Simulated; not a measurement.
Records of electronic-structure calculations.

```cif
data_te2pd
_symmetry_space_group_name_H-M 'P-3m1'
_symmetry_Int_Tables_number 164
_cell_length_a 4.0391
_cell_length_b 4.0391
_cell_length_c 5.0691
_cell_angle_alpha 90.000
_cell_angle_beta 90.000
_cell_angle_gamma 120.000
_cell_volume 71.62
loop_
_atom_site_label
_atom_site_type_symbol
_atom_site_symmetry_multiplicity
_atom_site_Wyckoff_symbol
_atom_site_fract_x
_atom_site_fract_y
_atom_site_fract_z
_atom_site_occupancy
Te1 Te 2 d 0.33333 0.66667 0.26736 1
Pd1 Pd 1 a 0.00000 0.00000 0.00000 1
_calc_subject 'Te2Pd (Merenskyite, P-3m1): from the cell to its phonons'
_calc_method 'DFT PBEsol, scalar-relativistic, plane waves, PAW; PAW set soft_1'
_calc_program 'unnamed code'
_calc_settings_of_one_run 'cutoff 420 eV, 16×16×10 k-mesh, 2×2×2 q-mesh, Methfessel-Paxton occupations, smearing width 0.2 eV, PAW set soft 1'
_calc_cost '5 runs, 27 min in all on 4 threads of AMD EPYC (Zen 3), shared host (the runs of this entry)'
_calc_notes 'The database entry behind the starting cell has ideal inner coordinates that were not refined. The program’s warnings: eigensolver not converged, phonon interpolation lacks quadrupole term and vibrations at or below zero. With no gap, or one that is small against the smearing, the frequencies hang on the k mesh and the smearing, most of all near Kohn anomalies. Spin-orbit coupling is left out, which can matter for the heavy elements here. The PAW files were made for PBE and serve the other functionals too. A phonon run warned that its eigensolver left some bands unconverged in a pass. The q mesh stands for a supercell only 8.1 Å across, so branches between the solved wavevectors are rough. These are harmonic frequencies at zero temperature: anharmonic shifts, linewidths and thermal expansion are left out.'
_calc_space_group_after_relaxation_within_0p01_a 'P-3m1'
_calc_volume_per_atom '23.9 Å³'
_calc_electronic_character 'no gap on this mesh'
_calc_highest_optical_mode_at_the_zone_centre_no_lo_to_term '184 cm⁻¹'
_calc_lowest_optical_zone_centre_mode '77.7 cm⁻¹'
_calc_lowest_mode_on_the_q_mesh_acoustic_modes_at_gamma_apart '46.4 cm⁻¹'
_calc_highest_frequency_on_the_path_or_at_a_solved_wavevector '184 cm⁻¹'
_calc_imaginary_modes_on_the_2x2x2_q_mesh 'none'
```

[Logs are printed without paths, hosts, clocks, repeated set-up lines and the standing remarks that a program may print on its own settings, such as how far it seeks lower states.]

[Hosts, paths, dates, database ids (printed as entryN), source tags and the programs' standing remarks are cut or masked in the printed files.]
